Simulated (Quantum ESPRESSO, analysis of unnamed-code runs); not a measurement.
Records of electronic-structure calculations.

### C_i in MgB2C2 (Pnnm): configuration coordinates (−1/−2) (Quantum ESPRESSO)

The cell holds 61 atoms: 12 Mg, 24 B and 25 C. Cell: a = 8.525 Å, b = 8.525 Å, c = 8.298 Å, α = 90.0°, β = 90.0°, γ = 65.6°. It derives from MgB2C2. Nearest the centre at fractional (0.770, 0.185, 0.168): C61 at 1.33 Å, C15 at 2.15 Å, B32 at 2.17 Å, B6 at 2.18 Å, B12 at 2.18 Å, C38 at 2.35 Å, C18 at 2.36 Å, B30 at 2.37 Å. The cell carries charge −2.

* method: Quantum ESPRESSO plane-wave DFT, PBEsol, GBRV 1.5 PBEsol potentials; relaxation of all atoms of a defect supercell at fixed charge in a uniform background (and 2 further levels or steps)
* program: Quantum ESPRESSO 7.5 and analysis of the unnamed code runs 0.2.0
* settings of one run: cutoff 612.256 eV, 155 bands, valence B: 3.0, Mg: 10.0, C: 4.0 e, potential kinds B: us, Mg: us, C: us
* cost: 12 runs, 35 min in all on 4 MPI ranks of Arm Neoverse V2, shared host (the runs of this entry)
* notes: The cell carries charge −2 in a uniform background. These are differences at fixed charge from uncorrected cell energies; ions beyond the cell can’t answer, so in an ionic host they are too small. No level is placed here, since that needs the host’s edges and a correction. Limits: one start from small random displacements, which can miss a deeper distorted minimum; one cell of 61 atoms at the zone centre, images 8.3 Å apart; that one point can miss the host’s band edges, so a level near an edge may be bound by the sampling alone; PBEsol makes the gap too small and tends to spread out bound carriers.
* ΔQ: 1.20 amu½ Å
* relaxation energy of charge minus 1: 0.18 eV
* relaxation energy of charge minus 2: 0.21 eV
* Huang–Rhys factor of charge minus 2: 6.0

The change of charge moves the atoms by ΔQ = 1.20 amu½ Å, and the cell's lattice takes up 0.18 eV (charge −1) and 0.21 eV (charge −2). From the minimum of charge −2 to that of charge −1 the largest moves are 0.17 to 0.18 Å, by 2 C atoms, 1.3 to 2.9 Å from the defect's centre.

[Hosts, paths, dates, database ids (printed as entryN), source tags and the programs' standing remarks are cut or masked in the printed files.]
